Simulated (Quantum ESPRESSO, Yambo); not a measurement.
SnS2 (Berndtite-2T), treated twice.

The database entry behind the starting cell differs from later determinations by our own check (c about 0.5 % short), so it need not match the best structure at ambient conditions.

```
Sn S
1.0
     3.63900    0.00000    0.00000
    -1.81950    3.15147    0.00000
     0.00000    0.00000    5.86800
Sn S
1 2
Direct
  0.00000 0.00000 0.00000
  0.33333 0.66667 0.25000
  0.66667 0.33333 0.75000
```

The cell and positions come from the Crystallography Open Database and are kept as given unless a step says otherwise.

The first (Yambo, G0W0 on PBE, norm-conserving files, 6×6×4 mesh, 98 bands, screening to 122.5 eV, Godby-Needs plasmon pole) moved the gap on the mesh from 1.46 eV to 2.44 eV.

What gap does the second give (Yambo, one-shot COHSEX on PBE, norm-conserving files, 6×6×4 mesh, 98 bands, screening to 122.5 eV, static)?

3.07 eV, that is +0.63 eV from the first. The static limit lacks the factor Z and usually overshoots.

In the one-shot COHSEX run levels were corrected at 2 k points alone, so a gap called «on the mesh» is the least over those, and an edge elsewhere would be missed.

The many-body steps are scalar-relativistic: spin-orbit coupling is not in them.

Wall times in the study that this comes from, which may hold more runs than are used here (PBE, SnS2, 3 atoms, k-mesh 6×6×4, cutoff 84 Ry), all on 8 MPI ranks of AMD EPYC 7R43 (Zen 3), shared host:

| program | run | bands | wall time |
| --- | --- | --- | --- |
| Quantum ESPRESSO's pw.x | SCF | – | 10 s |
| Quantum ESPRESSO's pw.x | states at fixed density | 217 | 40 s |

Each time is that of one step. Some steps read the files of earlier runs, which need not all be listed here.

[Paths, hosts, dates, memory and timing lines, banners, echoed tables and standing remarks are left out of the program output.]

[Logs are printed without paths, hosts, clocks, repeated set-up lines and the standing remarks that a program may print on its own settings, such as how far it seeks lower states.]

[Runs of the session that timed out or met a known fault of the program may be left out.]

[Hosts, paths, dates, database ids (printed as entryN), source tags and the programs' standing remarks are cut or masked in the printed files.]

[This study's Quantum ESPRESSO runs used version 7.5.]
